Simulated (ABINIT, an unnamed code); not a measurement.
# Excitons of AgBr (Bromargyrite): kernels and approximations, part 2 of 3

How far does the k mesh set the exciton binding of AgBr (Bromargyrite)?

ABINIT 10.8.3 and the unnamed code; PBE and many-body steps on it, plane waves. Known limits of the many-body steps: not at the basis limit; d shell near the gap, gap tends to lie low; no spin-orbit coupling; coarse k mesh; bindings not settled in the k mesh.

So far. Step 4 (Self-energy, 4×4×4 mesh, 106 bands, screening to 149.7 …): The gap on the mesh goes from 0.68 eV to 1.60 eV, a correction of +0.93 eV. Step 5 (Excitons): The lowest state lies at 3.061 eV, 0.408 eV under the direct gap.

### 6. Triplet (no exchange term)

Level of this step: Bethe-Salpeter equation on PBE with a scissors shift, plane waves, norm-conserving pseudopotentials (ABINIT).

run.abi

```
acell 3*1.0 Angstrom
rprim 
  0.000000000000 2.887250000000 2.887250000000
  2.887250000000 0.000000000000 2.887250000000
  2.887250000000 2.887250000000 0.000000000000
ntypat 2
znucl 47 35
natom 2
typat 1 2
xred 
  0.000000000000 0.000000000000 0.000000000000
  0.500000000000 0.500000000000 0.500000000000
pp_dirpath "pseudos"
pseudos "Ag.upf, Br.upf"
ecut 37
ngkpt 4 4 4
nshiftk 1
shiftk 0 0 0
kptopt 1
chksymbreak 0
istwfk *1
occopt 1
irdwfk 1
optdriver 99
bs_calctype 1
mbpt_sciss 0.926 eV
bs_loband 6
nband 15
bs_exchange_term 0
bs_coulomb_term 11
bs_coupling 0
bs_algorithm 1
bs_freq_mesh 0 7 0.05 eV
zcut 0.15 eV
ecuteps 4
ecutwfn 18.5
inclvkb 2
irdscr 1
indata_prefix "in"
outdata_prefix "out"
tmpdata_prefix "tmp"
```

Started as:

```
$ OMP_NUM_THREADS=1 mpirun -n 8 abinit run.abi > log
```

Numbers of over 12 decimals in the logs are rounded to 6 here.

The program printed:

```text
.Version 10.8.3 of ABINIT. v10.8.2 released Aug 2026.

 Symmetries : space group Fm -3 m (#225); Bravais cF (face-center cubic)
[... echo of the input left out ...]
== DATASET  1 ==================================================================
-   mpi_nproc: 8, omp_nthreads: 1 (-1 if OMP is not activated)

--- !DatasetInfo
iteration_state: {dtset: 1, }
dimensions: {natom: 2, nkpt: 8, mband: 15, nsppol: 1, nspinor: 1, nspden: 1, mpw: 1243, }
cutoff_energies: {ecut:  18.5, pawecutdg:  -1.0, }
electrons: {nelect:   2.60000000E+01, charge:   0.00000000E+00, occopt:   1.00000000E+00, tsmear:   1.00000000E-02, }

 Exciton: Calculation of dielectric properties by solving the Bethe-Salpeter equation
 in frequency domain and reciprocal space on a transitions basis set.
 Based on a program developed by L. Reining, V. Olevano, F. Sottile,
 S. Albrecht, and G. Onida. Incorporated in ABINIT by M. Giantomassi.

.Using double precision arithmetic ; gwpc =  8

[... cell and pseudopotentials left out ...]
--------------------------------------------------------------------------------

 ==== K-mesh for the wavefunctions ====
 Number of points in the irreducible wedge :     8
[... list of points left out ...]
 Together with 48 symmetry operations and time-reversal symmetry
 yields    64 points in the full Brillouin Zone.

 ==== Q-mesh for the screening function ====
 Number of points in the irreducible wedge :     8
[... list of points left out ...]
 Together with 48 symmetry operations and time-reversal symmetry
 yields    64 points in the full Brillouin Zone.

 vcoul_init : cutoff-mode = AUXILIARY_FUNCTION
 q-points for optical limit:   1
     1)      0.000010    0.000020    0.000030
 setmesh: FFT mesh size selected  =    24x   24x   24
[...]
q = (  0.868367  0.868367  0.000000) [r.l.u.]
 Number of electrons calculated from density =   25.9696; Expected =   26.0000
 average of density, n =  0.079944
 r_s =    1.4400
 omega_plasma =   27.2739 [eV]

. Writing resonant excitonic Hamiltonian on file out_BSR; file size=   0.01 [Gb].
 Direct diagonalization of the resonant excitonic Hamiltonian, Matrix size= 1024
. Using LAPACK sequential version.
 Excitonic eigenvalues in eV up to n=   32
   3.04372   3.04408   3.04417   3.73377   3.74123   3.84787   3.85297   3.85320
   4.00346   4.01204   4.01347   4.04414   4.04679   4.12144   4.12544   4.12598
   4.12626   4.12725   4.12730   4.14835   4.14917   4.14925   4.16349   4.16354
   4.29308   4.30426   4.31033   4.31313   4.31464   4.31851   4.31979   4.32848

 First excitonic eigenvalue=    3.04 [eV]
 Last  excitonic eigenvalue=   13.17 [eV]

 GW  direct gap       3.47  0.00 [eV]
 EXC direct gap       3.04  0.00 [eV]
 EXC binding energy   0.43  0.00 [eV]

 Excitonic eigenvalues up to the GW energy gap [eV]
  1 (  3.04  0.00)
  2 (  3.04  0.00)
  3 (  3.04  0.00)

 Macroscopic dielectric function:
 omega [eV] <KS_RPA_nlf>  <GW_RPA_nlf>  <BSE>
   0.0000   5.7648   0.0000   4.9110   0.0000   5.5873   0.0000
   0.0500   5.7656   0.0046   4.9114   0.0023   5.5879   0.0038
   0.1000   5.7679   0.0092   4.9126   0.0046   5.5898   0.0076
[...]
0.4000   5.8140   0.0377   4.9356   0.0186   5.6282   0.0313
   0.4500   5.8273   0.0428   4.9421   0.0210   5.6392   0.0354

 Writing KS-RPA macroscopic dielectric function without local fields to file: out_RPA_NLF_MDF
 Writing GW-RPA macroscopic dielectric function without local fields to file: out_GW_NLF_MDF
 Writing EXC Macroscopic dielectric function to file: out_EXC_MDF

== END DATASET(S) ==============================================================
================================================================================

 -outvars: echo values of variables after computation  --------
           etotal      0.0000000000E+00
            nband          15
             nkpt           8
          spgroup         225
 [... the other variables as echoed above ...]

 Calculation completed.
```

The lowest triplet lies at 3.044 eV; without spin-orbit coupling triplets are dark, so no spectrum is read.

### 7. Beyond Tamm-Dancoff

run.abi: that of step 6 with these lines changed.

```diff
@@ -28,5 +28,5 @@
 nband 15
-bs_exchange_term 0
+bs_exchange_term 1
 bs_coulomb_term 11
-bs_coupling 0
+bs_coupling 1
 bs_algorithm 1
```

The program printed:

```text
.Version 10.8.3 of ABINIT. v10.8.2 released Aug 2026.

 Symmetries : space group Fm -3 m (#225); Bravais cF (face-center cubic)
[... echo of the input left out ...]
== DATASET  1 ==================================================================
-   mpi_nproc: 8, omp_nthreads: 1 (-1 if OMP is not activated)

--- !DatasetInfo
iteration_state: {dtset: 1, }
dimensions: {natom: 2, nkpt: 8, mband: 15, nsppol: 1, nspinor: 1, nspden: 1, mpw: 1243, }
cutoff_energies: {ecut:  18.5, pawecutdg:  -1.0, }
electrons: {nelect:   2.60000000E+01, charge:   0.00000000E+00, occopt:   1.00000000E+00, tsmear:   1.00000000E-02, }

 Exciton: Calculation of dielectric properties by solving the Bethe-Salpeter equation
 in frequency domain and reciprocal space on a transitions basis set.
 Based on a program developed by L. Reining, V. Olevano, F. Sottile,
 S. Albrecht, and G. Onida. Incorporated in ABINIT by M. Giantomassi.

.Using double precision arithmetic ; gwpc =  8

[... cell and pseudopotentials left out ...]
--------------------------------------------------------------------------------

 ==== K-mesh for the wavefunctions ====
 Number of points in the irreducible wedge :     8
[... list of points left out ...]
 Together with 48 symmetry operations and time-reversal symmetry
 yields    64 points in the full Brillouin Zone.

 ==== Q-mesh for the screening function ====
 Number of points in the irreducible wedge :     8
[... list of points left out ...]
 Together with 48 symmetry operations and time-reversal symmetry
 yields    64 points in the full Brillouin Zone.

 vcoul_init : cutoff-mode = AUXILIARY_FUNCTION
 q-points for optical limit:   1
     1)      0.000010    0.000020    0.000030
 setmesh: FFT mesh size selected  =    24x   24x   24
[...]
q = (  1.002704  0.000000  0.000000) [r.l.u.]
 q = (  0.000000  1.002704  0.000000) [r.l.u.]
 q = (  0.000000  0.000000  1.002704) [r.l.u.]
 q = (  0.000000  0.868367  0.868367) [r.l.u.]
 q = (  0.868367  0.000000  0.868367) [r.l.u.]
 q = (  0.868367  0.868367  0.000000) [r.l.u.]
 Number of electrons calculated from density =   25.9696; Expected =   26.0000
 average of density, n =  0.079944
 r_s =    1.4400
 omega_plasma =   27.2739 [eV]

. Writing resonant excitonic Hamiltonian on file out_BSR; file size=   0.01 [Gb].
. Writing coupling excitonic Hamiltonian on file out_BSC; file size=   0.01 [Gb].
. Direct diagonalization of the full excitonic Hamiltonian, Matrix size= 2048
. Using LAPACK sequential version to solve FHv = ev with H positive definite.
 First excitonic eigenvalue:    3.06 [eV].
 Last  excitonic eigenvalue:   13.22 [eV].

 GW  direct gap       3.47  0.00 [eV]
 EXC direct gap       3.06  0.00 [eV]
 EXC binding energy   0.41  0.00 [eV]

 Excitonic eigenvalues up to the GW energy gap [eV]
*** (  3.06  0.00)
*** (  3.06  0.00)
*** (  3.06  0.00)

 Macroscopic dielectric function:
 omega [eV] <KS_RPA_nlf>  <GW_RPA_nlf>  <BSE>
   0.0000   5.7648   0.0000   4.9110   0.0000   5.4098  -0.0000
   0.0500   5.7656   0.0046   4.9114   0.0023   5.4104   0.0036
   0.1000   5.7679   0.0092   4.9126   0.0046   5.4122   0.0072
[...]
0.4000   5.8140   0.0377   4.9356   0.0186   5.4481   0.0292
   0.4500   5.8273   0.0428   4.9421   0.0210   5.4584   0.0331

 Writing KS-RPA macroscopic dielectric function without local fields to file: out_RPA_NLF_MDF
 Writing GW-RPA macroscopic dielectric function without local fields to file: out_GW_NLF_MDF
 Writing EXC Macroscopic dielectric function to file: out_EXC_MDF

== END DATASET(S) ==============================================================
================================================================================

 -outvars: echo values of variables after computation  --------
           etotal      0.0000000000E+00
            nband          15
             nkpt           8
          spgroup         225
 [... the other variables as echoed above ...]

 Calculation completed.
```

Numbers from this step:

```
direct gap of the transition levels              : 3.470 eV
transitions in the window                        : 1024
lowest state                                     : 3.06 eV
binding of the lowest state below the direct gap : 0.4097 eV
Coulomb term of one mesh cell                    : 0.4176 eV
```

The binding is 0.98 times the screened Coulomb term of one mesh cell (0.42 eV), so it is not shown settled.

The lowest state lies at 3.060 eV, 0.410 eV under the direct gap.

The ε₂ has structure finer than the step of the table below, so its rows give means over 0.25 eV, whole bins alone (the curve runs from 0 to 6.95 eV). Peaks (eV: height): BSE 3.050: 8.82, 4.050: 17.5, 4.950: 16.0; no electron-hole interaction 3.450: 6.10, 4.550: 13.7, 5.400: 17.9, 6.250: 8.59; Kohn-Sham, no shift 2.550: 6.19, 3.600: 13.6, 4.450: 17.7, 5.300: 8.71.

Mean over the three Cartesian directions of q; broadening 0.15 eV; transition window only. Limits: finite bands, cutoff and mesh; d shell near the gap, gap tends to lie low; no spin-orbit coupling; coarse k mesh; exciton not shown settled in the k mesh. ε₂ against photon energy; means over each step:

| photon energy (eV) | BSE | no electron-hole interaction | Kohn-Sham, no shift |
| --- | --- | --- | --- |
| 0.25 | 0.0181 | 0.0115 | 0.0233 |
| 0.50 | 0.0371 | 0.0235 | 0.0482 |
| 0.75 | 0.0583 | 0.0365 | 0.0768 |
| 1.00 | 0.0831 | 0.0509 | 0.112 |
| 1.25 | 0.114 | 0.0678 | 0.160 |
| 1.50 | 0.154 | 0.0882 | 0.231 |
| 1.75 | 0.212 | 0.114 | 0.356 |
| 2.00 | 0.301 | 0.149 | 0.635 |
| 2.25 | 0.462 | 0.199 | 1.63 |
| 2.50 | 0.826 | 0.279 | 4.96 |
| 2.75 | 2.11 | 0.430 | 2.91 |
| 3.00 | 6.86 | 0.810 | 1.70 |
| 3.25 | 4.47 | 2.43 | 2.87 |
| 3.50 | 2.48 | 5.11 | 9.30 |
| 3.75 | 4.77 | 2.20 | 10.8 |
| 4.00 | 14.1 | 1.82 | 5.47 |
| 4.25 | 9.13 | 3.95 | 8.45 |
| 4.50 | 4.89 | 11.4 | 15.9 |
| 4.75 | 8.40 | 8.91 | 9.18 |
| 5.00 | 14.3 | 5.20 | 6.46 |
| 5.25 | 8.08 | 11.5 | 7.74 |
| 5.50 | 5.03 | 14.7 | 4.69 |
| 5.75 | 5.68 | 7.43 | 2.86 |
| 6.00 | 3.60 | 6.74 | 2.51 |
| 6.25 | 2.41 | 7.56 | 2.08 |
| 6.50 | 2.31 | 3.67 | 1.62 |
| 6.75 | 1.92 | 2.81 | 1.51 |

### 8. RPA with local fields (no direct term)

run.abi: that of step 7 with these lines changed.

```diff
@@ -29,6 +29,6 @@
 bs_exchange_term 1
-bs_coulomb_term 11
-bs_coupling 1
-bs_algorithm 1
-bs_freq_mesh 0 7 0.05 eV
+bs_coulomb_term 0
+bs_coupling 0
+bs_algorithm 2
+bs_freq_mesh 0 9 0.05 eV
 zcut 0.15 eV
@@ -38,2 +38,4 @@
 irdscr 1
+bs_haydock_niter 300
+bs_haydock_tol -0.02 0
 indata_prefix "in"
```

The program printed:

```text
.Version 10.8.3 of ABINIT. v10.8.2 released Aug 2026.

 Symmetries : space group Fm -3 m (#225); Bravais cF (face-center cubic)
[... echo of the input left out ...]
== DATASET  1 ==================================================================
-   mpi_nproc: 8, omp_nthreads: 1 (-1 if OMP is not activated)

--- !DatasetInfo
iteration_state: {dtset: 1, }
dimensions: {natom: 2, nkpt: 8, mband: 15, nsppol: 1, nspinor: 1, nspden: 1, mpw: 1243, }
cutoff_energies: {ecut:  18.5, pawecutdg:  -1.0, }
[...]
0.0500   5.7656   0.0046   4.9114   0.0023   2.0405   0.0059
   0.1000   5.7679   0.0092   4.9126   0.0046   2.0405   0.0118
[...]
0.4000   5.8140   0.0377   4.9356   0.0186   2.0405   0.0473
   0.4500   5.8273   0.0428   4.9421   0.0210   2.0406   0.0532

== END DATASET(S) ==============================================================
================================================================================

 -outvars: echo values of variables after computation  --------
           etotal      0.0000000000E+00
            nband          15
             nkpt           8
          spgroup         225
 [... the other variables as echoed above ...]

 Calculation completed.
```

This step gave:

```
direct gap of the transition levels : 3.470 eV
transitions in the window           : 1024
```

### 9. Dielectric constant by perturbation theory

This step: unnamed code; DFT, PBE, linear response to an electric field, plane waves, PAW; PAW set soft_1.

ε∞ sets how strongly the crystal screens. Perturbation theory gives it with local fields and without a sum over empty bands.

input.yaml

```yaml
crystal:
  lattice:
    - [0.0, 2.88725, 2.88725]
    - [2.88725, 0.0, 2.88725]
    - [2.88725, 2.88725, 0.0]
  atoms:
    - { symbol: Ag, position: [0.0, 0.0, 0.0] }
    - { symbol: Br, position: [0.5, 0.5, 0.5] }
kpoints:
  mp_grid: { grid: [6, 6, 6] }
hamiltonian:
  xc: pbe
  pseudopotentials: { kind: paw, paw: { folder: soft_1 } }
scf:
  occupations: { method: fixed }
dielectric: {}
```

Started as:

```
$ dft run input.yaml --threads 8 --pin off --max-ram 14745MiB --backend cpu --events-out ev --progress --plain --runs-dir out
```

The program printed:

```text
Engine: dft, aarch64-unknown-linux-gnu
Pseudopotentials: kind: paw
Pseudopotential: Ag, paw, valence charge 19, recommended cutoff 420 eV (normal), soft_1/Ag.paw
Pseudopotential: Br, paw, valence charge 7, recommended cutoff 420 eV (normal), soft_1/Br.paw
Functional definition: PBE
  parameter kappa = 0.804
  parameter beta = 0.066725
  exchange = pbe_x(kappa = kappa, mu = beta*pi^2/3)
  correlation = pbe_c(beta = beta)
[...]
site 0:
         1.52843    0.00000    0.00000
         0.00000    1.52843   -0.00000
         0.00000    0.00000    1.52843
    site 1:
        -1.52843   -0.00000   -0.00000
        -0.00000   -1.52843    0.00000
        -0.00000   -0.00000   -1.52843
  Z* charge neutrality: 1.661e-4 e pre-enforcement
  solved inside a basis spanned on kpoints, on 6×6×6 k-points, its susceptibility summed on 10×10×10: ε∞ is read to err by 1.6e-2, Z* by 2.0e-2 e (field_mesh: kpoints solves on kpoints); Z* is corrected for what the basis lacks
[key lines of the parts left out:]
SCF converged after 9 iterations
Free energy (F): -10374.432070 eV
Fermi energy:    7.884824 eV
```

Wall time 5.7 s (8 threads); peak memory 0.43 GiB; 33 s of CPU time.

The field response gives a mean ε∞ of 6.06, which the model screening below takes as its input.

### 10. Model screening

This step: ABINIT 10.8.3; Bethe-Salpeter equation on PBE with a scissors shift, plane waves, norm-conserving pseudopotentials.

run.abi: that of step 8 with these lines changed.

```diff
@@ -29,3 +29,3 @@
 bs_exchange_term 1
-bs_coulomb_term 0
+bs_coulomb_term 21
 bs_coupling 0
@@ -37,3 +37,4 @@
 inclvkb 2
-irdscr 1
+mdf_epsinf 6.06
+irdden 1
 bs_haydock_niter 300
```

Started as:

```
$ OMP_NUM_THREADS=1 mpirun -n 8 abinit run.abi > log
```

The program printed:

```text
.Version 10.8.3 of ABINIT. v10.8.2 released Aug 2026.

 Symmetries : space group Fm -3 m (#225); Bravais cF (face-center cubic)
[... echo of the input left out ...]
== DATASET  1 ==================================================================
-   mpi_nproc: 8, omp_nthreads: 1 (-1 if OMP is not activated)

--- !DatasetInfo
iteration_state: {dtset: 1, }
dimensions: {natom: 2, nkpt: 8, mband: 15, nsppol: 1, nspinor: 1, nspden: 1, mpw: 1243, }
cutoff_energies: {ecut:  18.5, pawecutdg:  -1.0, }
[...]
0.0500   5.7656   0.0046   4.9114   0.0023   5.4678   0.0036
   0.1000   5.7679   0.0092   4.9126   0.0046   5.4696   0.0072
[...]
0.4000   5.8140   0.0377   4.9356   0.0186   5.5058   0.0294
   0.4500   5.8273   0.0428   4.9421   0.0210   5.5162   0.0333

== END DATASET(S) ==============================================================
================================================================================

 -outvars: echo values of variables after computation  --------
           etotal      0.0000000000E+00
            nband          15
             nkpt           8
          spgroup         225
 [... the other variables as echoed above ...]

 Calculation completed.
```

Numbers from this step:

* direct gap of the transition levels: 3.470 eV
* transitions in the window: 1024
* Coulomb term of one mesh cell: 0.4640 eV

### 11. Empty states on the mesh, 6×6×6 mesh, 27 bands

This step: DFT, PBE, plane waves, norm-conserving pseudopotentials.

run.abi

```
acell 3*1.0 Angstrom
rprim 
  0.000000000000 2.887250000000 2.887250000000
  2.887250000000 0.000000000000 2.887250000000
  2.887250000000 2.887250000000 0.000000000000
ntypat 2
znucl 47 35
natom 2
typat 1 2
xred 
  0.000000000000 0.000000000000 0.000000000000
  0.500000000000 0.500000000000 0.500000000000
pp_dirpath "pseudos"
pseudos "Ag.upf, Br.upf"
ecut 37
ngkpt 6 6 6
nshiftk 1
shiftk 0.11 0.21 0.31
kptopt 3
chksymbreak 0
iscf -2
irdden 1
istwfk *1
nband 27
nbdbuf 4
tolwfr 1e-09
nstep 60
prtvol 0
indata_prefix "in"
outdata_prefix "out"
tmpdata_prefix "tmp"
```

The program printed:

```text
.Version 10.8.3 of ABINIT. v10.8.2 released Aug 2026.

 Symmetries : space group Fm -3 m (#225); Bravais cF (face-center cubic)
[... echo of the input left out ...]
== DATASET  1 ==================================================================
-   mpi_nproc: 8, omp_nthreads: 1 (-1 if OMP is not activated)

--- !DatasetInfo
iteration_state: {dtset: 1, }
dimensions: {natom: 2, nkpt: 216, mband: 27, nsppol: 1, nspinor: 1, nspden: 1, mpw: 3515, }
cutoff_energies: {ecut:  37.0, pawecutdg:  -1.0, }
[...]
0.07137    0.07155    0.10146    0.10312    0.10621    0.20109    0.52723    0.53322
   0.53592    0.58281    0.59142    0.60154    0.60863    0.65306    0.66761    0.81303
   1.07084    1.07624    1.07901
 prteigrs : prtvol=0 or 1, do not print more k-points.

== END DATASET(S) ==============================================================
================================================================================

 -outvars: echo values of variables after computation  --------
            nband          27
             nkpt         216
          spgroup         225
 [... the other variables as echoed above ...]

 Calculation completed.
```

This step gave:

- gap: 0.8234 eV
- k of the valence top: -0.4817, -0.465, -0.4483
- k of the conduction bottom: 0.0183, 0.035, 0.0517
- least direct gap: 2.582 eV
- k points computed: 216
- lowest point of the top converged band, above the valence top: 13.52 eV

On this mesh the gap is 0.823 eV.

(Part 2 of 3 ends here.)

[Paths, hosts, dates, memory and timing lines, banners, echoed tables and standing remarks are left out of the program output.]

[Logs are printed without paths, hosts, clocks, repeated set-up lines and the standing remarks that a program may print on its own settings, such as how far it seeks lower states.]

[Runs of the session that timed out or met a known fault of the program may be left out.]

[Hosts, paths, dates, database ids (printed as entryN), source tags and the programs' standing remarks are cut or masked in the printed files.]

[G0W0 gaps are taken among the corrected bands and points alone; a level outside them can change the order at an edge.]

[Where the unnamed code stands beside ABINIT at settings called matched, ABINIT's density can come from a denser mesh and the files from another edition; pairs whose starting gaps differed by over 0.03 eV were left out, so agreement reads better than it is.]
